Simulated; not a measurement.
# Si (Fd-3m): C_Si, q = 0, part 2 of 2

Wanted: the geometry of C_Si at charge 0 in Si (Fd-3m), and the states that it brings. We take a cell of 64 host atoms with 1 Si taken out and 1 C put in.

Plane-wave PAW DFT, PBE; relaxation and single points of a defect supercell.

So far: The structure; Relaxation, PBE.

### Step 3. Levels and charges at this geometry

Level of this step: plane-wave PAW DFT, PBE; single point of a neutral defect supercell on the structure relaxed with PBE.

Defect states can disperse in a cell of this size, so the energy is taken again at a 2×2×2 shifted mesh, on the relaxed structure. This run also reports how far each state near the gap is spread, and the spin density at the nuclei.

The sampling is now a 2×2×2 shifted mesh.

q0_M2.point/input.yaml reads:

```yaml
crystal:
  checkpoint: "../q0_M2.relax_smeared.run"
  host: checkpoint
basis:
  ecutwfc: 420
  xc_grid: 2
hamiltonian:
  xc: pbe
kpoints:
  mp_grid: { grid: [2, 2, 2], shift: [0.5, 0.5, 0.5] }
magnetization:
  spin_polarized: true
  initial_magnetization: 2
  spin_locking: { lock_magnetization: hard }
scf:
  occupations: { method: fermi_dirac, width: 0.01 }
  max_iter: 60
output:
  forces: true
  eigenvalues: true
  charged_corrections:
    epsilon: 12.98
    static_epsilon: 12.98
    defect_position: [0.5, 0.5, 0.5]
  eigenstates: { localisation: true }
  populations: true
  efg: {}
  band_densities: [{ bands: [v1, v1] }, { bands: [c1, c1] }]
  write_density: true
  write_potential: true
  volumetric_format: npy
checkpoint:
  read: "../q0_M2.relax_smeared.run"
  write: "../q0_M2.point.run"
  compress: false
  write_wavefunctions: false
  write_every: 100000
```

On the command line:

```bash
> dft run input.yaml --threads 4 --pin off --max-ram 9420MiB --backend cpu --events-out ev --progress --plain --runs-dir out
```

Numbers of over 12 decimals in the logs are rounded to 6 here.

Log:

```text
[...]
crystal.checkpoint: the structure is that of <dir>, a `relax` run, at its step 7: its result, under pbe at a charge of 0 e; 64 atoms read, 0 with a starting moment; crystal.structure_sha256 for this input is
[...]
Crystal: 64 atoms, lattice volume = 1309.184 Å³
Basis set: ecut = 420 eV, 25677 PW (Γ), exchange–correlation on 150×150×150 points (8 copies of the dense FFT grid, shifted against one another)
Bands: 193, of which v1, the nominal top of the filled ones, is band 128 counted from 1 (127 counted from 0)
Symmetry: 1 space group operations
[...]
k-points: 4 of 8 (time reversal used)
[...]
Starting moments: Σ|m| = 2 μB on 64 of 64 sites; this step starts from the density that it was given
[...]
iter 1 solved again at ethr=7.30e-5 eV; its pass at ethr=3.10e-3 eV (dr2=1.87e-1 eV) is discarded
[...]
SCF iter   8: F=-40304.181017 eV  HF=-40304.181017 eV  |F-HF|=1.82e-10  |Δ(HF+E_count)|=   1.31e-7  Δρ=3.62e-7 (↑3.62e-7 ↓3.59e-7)  dr2=1.72e-8  dr2_m=1.19e-10  M=2.000 μB ∫|m|=2.000 μB  ethr=3.91e-11  ⟨swp⟩=17.0  Hψ=11956  notcnv=0
SCF 1 converged in 8 iterations: F = -40304.181017 eV  dr2 = 1.72e-8
[...]
SCF converged after 8 iterations
Stability checked in part: among states of this total moment the steps that led to this state did not find it unstable. No probe was made; neither looks for a lower state of another moment (fixed_total_moment; see scf.lower_state_search)
Magnetization: 2.0000 μB (129.0000 up, 127.0000 down)
Absolute magnetization: 2.0004 μB (∫|ρ↑−ρ↓|, with the PAW one-centre terms)
[...]
Per-site moments (μB) at R_I (Å): [(0.011097, 0.976209), (0.00945099, 0.974889), (0.00989035, 0.974844), [... 61 left out ...]
Free energy (F): -40304.181017 eV
[...]
Internal energy: -40304.172947 eV  (E = F + TS)
E sigma→0 (E₀):  -40304.176982 eV
Entropy (-TS):   -0.008070 eV (-0.126 meV/atom)
Fermi energy:    6.205797 (↑ 6.791167, ↓ 5.657782) eV
[...]
--- Forces (eV/Å), atoms counted from 1 ---
  atom   1  Si     0.05563429    -0.05507974    -0.05506171
  atom   2  Si     0.11201440    -0.05060689    -0.05097076
  [... 13 atoms left out ...]
  atom  16  Si     0.01423398     0.10474511    -0.01441760
  [... 6 atoms left out ...]
  atom  23  Si     0.01712524    -0.01702868     0.10715098
  [... 10 atoms left out ...]
  atom  34  Si     0.01834763    -0.06382089    -0.06306745
  [... 3 atoms left out ...]
  atom  38  Si    -0.09203470     0.09188172     0.09150205
  [... 5 atoms left out ...]
  atom  44  Si     0.06325591    -0.06342987    -0.01780407
  [... 6 atoms left out ...]
  atom  51  Si     0.06306285    -0.01817887    -0.06283116
  [... 5 atoms left out ...]
  atom  57  C      0.05811644    -0.05906502    -0.06293424
  [... 1 atom left out ...]
  atom  59  Si     0.07916513    -0.08096830    -0.00677602
  atom  60  Si     0.07824401    -0.00617755    -0.08058420
  atom  61  Si    -0.10419565    -0.01364499    -0.01374788
  [... 3 atoms left out ...]
  max |Σ_I F_I| component: 5.34e-6 eV/Å
--- PAW observables at the nuclei: V_zz in 10²¹ V/m², potentials from the cell's mean, atoms counted from 1 ---
  [... 30 lines on atoms farther from the defect left out ...]
  atom  16  Si V_zz =    +0.709211   η = 0.5783   by run symmetry: allowed
            electrostatic potential = -1357.349630 V   contact ρ = 12811.062034 e/Å³   contact ρ_s (e/Å³): all electrons +0.327136, valence +0.326663
  [... 12 lines on atoms farther from the defect left out ...]
  atom  23  Si V_zz =    +0.719340   η = 0.5703   by run symmetry: allowed
[...]
atom  34  Si V_zz =    +0.642264   η = 0.7436   by run symmetry: allowed
[...]
atom  38  Si V_zz =    +1.099715   η = 0.0025   by run symmetry: allowed
[...]
atom  44  Si V_zz =    +0.641453   η = 0.7433   by run symmetry: allowed
[...]
atom  51  Si V_zz =    +0.640886   η = 0.7459   by run symmetry: allowed
[...]
atom  57  C  V_zz =    +0.099738   η = 0.0298   by run symmetry: allowed
[...]
atom  59  Si V_zz =    -0.368941   η = 0.9081   by run symmetry: allowed
[...]
atom  60  Si V_zz =    -0.366878   η = 0.9085   by run symmetry: allowed
[...]
atom  61  Si V_zz =    +0.707079   η = 0.5812   by run symmetry: allowed
[...]
--- Band table (eV; the first three rows and the last of 8) ---
[...]
[... further k-points left out ...]
--- Löwdin populations: 64 sites ---
  site symbol       q [e]    m [muB]
     0     Si      3.9679     0.0266
     1     Si      3.9601     0.0209
  [... 13 atoms left out ...]
    15     Si      3.7227     0.0461
  [... 6 atoms left out ...]
    22     Si      3.7229     0.0461
  [... 10 atoms left out ...]
    33     Si      3.9696     0.0211
  [... 3 atoms left out ...]
    37     Si      3.7285     0.0350
  [... 5 atoms left out ...]
    43     Si      3.9696     0.0211
  [... 6 atoms left out ...]
    50     Si      3.9696     0.0211
  [... 5 atoms left out ...]
    56      C      4.7632     0.0683
  [... 1 atom left out ...]
    58     Si      3.9705     0.0271
    59     Si      3.9705     0.0270
    60     Si      3.7226     0.0461
  [... 3 atoms left out ...]
  spilling = 0.009647 (of n_electrons = 256.000000)
--- Band densities, each state counted as filled ---
  window                                       electrons  max residual (eV)  cut levels
  bands: [v1, v1]                    1.000000 + 1.000000             7.8e-6           2
  bands: [c1, c1]                    1.000000 + 1.000000             4.7e-4           0
```

Elapsed: 2.9 min, on 4 threads of Arm Neoverse V1, shared host; peak memory 5.1 GiB; 11 min of CPU time.

Reading the cycles: dr2 is the Hartree energy of the density residual (eV), the measure of convergence; HF is the Harris–Foulkes estimate of the energy, which meets the free energy F at convergence.

Under PBE at a 2×2×2 shifted mesh the largest force component on this structure is 0.11 eV/Å, so it isn't at rest in these settings.

States next to the filling edge at the first k-point, on the run's own zero (eigenstates.tsv). The participation number counts the atoms that a state is spread over, of 64; bands count from 0.

```tsv
spin	band	energy (eV)	occupation	participation	largest share on	share
down	121	4.876	1.00	55.0	Si45	0.02
down	122	4.947	1.00	54.7	Si29	0.03
down	123	5.154	1.00	52.6	Si1	0.04
down	124	5.196	1.00	51.3	Si1	0.04
down	125	5.276	1.00	54.0	Si45	0.03
down	126	5.642	0.83	61.0	Si7	0.02
down	127	5.729	0.00	61.1	Si25	0.02
down	128	6.821	0.00	51.9	Si16	0.03
down	129	6.876	0.00	62.2	Si38	0.03
down	130	6.891	0.00	61.6	Si28	0.02
down	131	7.199	0.00	55.4	Si5	0.04
up	123	5.127	1.00	52.2	Si1	0.04
up	124	5.156	1.00	51.4	Si1	0.04
up	125	5.240	1.00	53.9	Si45	0.03
up	126	5.617	1.00	61.0	Si7	0.02
up	127	5.681	1.00	61.2	Si25	0.02
up	128	6.754	0.98	49.7	Si16	0.04
up	129	6.843	0.01	61.9	Si38	0.03
up	130	6.860	0.00	61.3	Si28	0.02
up	131	7.155	0.00	56.1	Si5	0.03
up	132	7.273	0.00	62.1	Si9	0.02
up	133	7.285	0.00	62.0	Si9	0.02
```

Valence electrons by atom (Löwdin), nearest atoms first, with the excess over far atoms of the same element, which can also hold differences between inequivalent host sites (the log counts sites from 0):

```tsv
atom	distance from the centre (Å)	electrons	excess
C57	0.02	4.763	-
Si38	2.03	3.729	-0.233
Si61	2.03	3.723	-0.239
Si16	2.03	3.723	-0.239
Si23	2.04	3.723	-0.238
Si44	3.76	3.970	0.008
Si51	3.76	3.970	0.008
Si34	3.76	3.970	0.008
```

The atoms' spheres hold 0.76 of the 2 μB, none over 0.04 μB.

Isotropic hyperfine couplings from the contact spin densities (Fermi contact term with core polarisation, no dipolar part), the largest:

```tsv
atom	isotope	distance from the centre (Å)	contact spin density (e/Å³)	A (MHz)
C57	13C	0.02	0.905	75.4
Si17	29Si	7.72	0.588	-38.7
Si33	29Si	7.73	0.588	-38.7
Si9	29Si	7.72	0.588	-38.7
Si23	29Si	2.04	0.328	-21.6
Si16	29Si	2.03	0.327	-21.5
Si61	29Si	2.03	0.327	-21.5
Si38	29Si	2.03	0.206	-13.5
Si63	29Si	5.91	0.184	-12.1
Si15	29Si	5.91	0.184	-12.1
```

Spin density in the ac plane at fractional y = 0.500, through the centre, with atoms of Si and C within 0.45 Å of it.

Ten even steps from '0' (0.01 × 1e-2 e/Å³) to '9' (2.39 × 1e-2 e/Å³), each cell a mean:
```
0110000000000000011000000000010
1111000000000000111000000000000
0001100000000000000000000111000
0000100000000000000000000111000
0000000000000000000001100000000
0000000000000000000000000000000
0000000000000000000000001100000
0000000001111000001110001110000
0000000001111000001110000000000
0000000000110000000111000000000
0000000000000046410000000000011
0000000000000289940000000000010
0110000000000168940000000000000
0111000000110012210000000000000
0000000000111000000110000000000
0000000000111100001110000000000
0000001000000000000000000000000
0000000000000000000000000000000
0000000001100000000000000000000
0001110001100000000000000110000
0001110000000000000000000010000
0000100000000000000000000000000
1100000000000110000000000000011
0000000000000100000000000000010
```
Columns run along a (10.9 Å), rows up along c (10.9 Å). Atoms in or near the plane, at fractional coordinates: Si at (0.00, 0.00), Si at (0.26, 0.26), Si at (0.00, 0.50), Si at (0.26, 0.74), Si at (0.50, 0.00), Si at (0.74, 0.26), C at (0.50, 0.50), Si at (0.74, 0.74).

Electrostatic potential energy in the ac plane at fractional y = 0.500, through the centre, with atoms of Si and C within 0.45 Å of it. With pseudopotentials it is smooth inside the atoms' cores, unlike the true potential.

Values in eV, 13 rows by 16 columns, each cell a mean:
```
-29  -1   8   9   9   8   4 -22 -29   0   8   9   9   8   4 -22
  6   7   7   7   7   7   7   6   6   7   7   7   7   7   7   6
  9   8   5 -16 -26  -2   8   9   9   8   3 -21 -22   2   8   9
  9   9   4 -30 -44  -8   7   9   9   8   0 -38 -39  -2   8   9
  8   7   6   2   0   5   5   7   7   5   5   1   1   6   7   8
-17   2   8   9   9   7   5  -3  -7   4   6   8   9   8   5 -12
-45  -6   8   9   9   8   6 -27 -38   3   7   9   9   9   2 -37
 -6   5   7   8   8   6   4   3   2   4   5   8   8   8   6  -3
  9   8   6  -4 -10   3   6   7   8   6   4  -7  -7   5   7   8
  9   9   3 -34 -48 -10   8   9   9   8  -1 -42 -43  -3   8   9
  9   8   6  -7 -14   2   8   9   9   8   5 -10 -11   4   8   9
  2   6   7   8   8   7   7   3   2   6   7   8   8   7   6   3
-39  -4   8   9   9   9   3 -32 -39  -3   8   9   9   9   2 -31
```
Columns run along a (10.9 Å; values clipped at the 3rd and 97th percentile), rows up along c (10.9 Å). Atoms in or near the plane, at fractional coordinates: Si at (0.00, 0.00), Si at (0.26, 0.26), Si at (0.00, 0.50), Si at (0.26, 0.74), Si at (0.50, 0.00), Si at (0.74, 0.26), C at (0.50, 0.50), Si at (0.74, 0.74).

Valence density in the ac plane at fractional y = 0.500, through the centre, with atoms of Si and C within 0.45 Å of it. It is the smooth field of the valence electrons, not physical close to the nuclei.

Ten steps, logarithmic in the rise over the least value, from '0' (0.0 e/Å³) to '9' (1.6 e/Å³), each cell a mean:
```
5665421001245665566532000235665
6665432222345666665543222345566
5555444444445555555444444444555
3334455566554433334455665554433
1123566666654321123466666654321
0023566546654210013566545654210
0123566546654210123566546654310
2234566666654322234566666654322
4444555555555444445555555554444
6655443334455566665544433445566
6665432112345789876543211235666
4565421001245799986532100135665
5665421011345799986532101235665
6665432223445678776543322345666
5555444445555555555555444444555
3334556666655433344566666654433
1124566666654321124566666654321
0023566436654210013566435654210
0123566656654210013466656654310
2234556666654322223456666654322
4444455555554444444455555544444
6655443333445566665543333345566
6665432112345666666532111235666
3565421001245654466531000135665
```
Columns run along a (10.9 Å), rows up along c (10.9 Å). Atoms in or near the plane, at fractional coordinates: Si at (0.00, 0.00), Si at (0.26, 0.26), Si at (0.00, 0.50), Si at (0.26, 0.74), Si at (0.50, 0.00), Si at (0.74, 0.26), C at (0.50, 0.50), Si at (0.74, 0.74).

From the caveats of place-levels on the PBE run of this state at a 2×2×2 shifted mesh, each cut to its opening words:

- charge 0 (2 μB): its moments are held at its close (magnetization.spin_locking), by a field of 0.567 eV a Bohr magneton, and its energy and levels are of the state that this [...]

### Step 4. Results

* charge: 0
* total moment: 2.00 μB, locked in the input
* energy over the lowest state of this charge, uncorrected: 1.11 eV
* energy gained in the first finished relaxation of this state as set up: 2.76 eV, from the randomly displaced start
* largest displacement from the ideal sites: 0.34 Å
* neighbours of C57: Si 2.03, Si 2.03, Si 2.03, Si 2.05, Si 3.77, Si 3.77, Si 3.77, Si 3.77, Si 3.77, Si 3.77, Si 3.77, Si 3.77, Si 3.77, Si 3.77 Å
* move of C57 off its site: 0.01 Å
* states at the filling edge: filled in part

In words: At charge 0 the cell relaxes by 2.76 eV from its start (a figure that depends in part on that start) in its first finished relaxation; after the last one (PBE) atoms stand up to 0.34 Å from the ideal sites. place-levels (PBE) holds charge 0 at 0 μB (lowest) and 2 μB (1.11 eV over the lowest). Another run of this charge, with another spin or start, lies 1.11 eV lower under PBE at a 2×2×2 shifted mesh, so this is not the ground state. The energy fell by 2.758 eV from the randomly displaced start; against the sites as typed, Si61 ends farthest off, by 0.34 Å, once the mean shift is taken out. Under PBE at a 2×2×2 shifted mesh, some levels at the filling edge are filled in part, under a smearing of 0.01 eV. Under PBE the spin or a carrier reads as spread out; as far as it is, those hyperfine couplings shrink as the cell grows and aren't those of a centre alone. Limits: PBE makes the gap too small and tends to spread out bound carriers; force components of up to 0.11 eV/Å remain in a run at the final settings.

[Logs are printed without paths, hosts, clocks, repeated set-up lines and the standing remarks that a program may print on its own settings, such as how far it seeks lower states.]

[Hosts, paths, dates, database ids (printed as entryN), source tags and the programs' standing remarks are cut or masked in the printed files.]

[A defect's name tells the site on which it was built; relaxed atoms can leave that site.]

[For some hosts the program warned that the k-mesh of the response run may be too coarse for force constants and the static dielectric constant; such warnings are not shown here.]
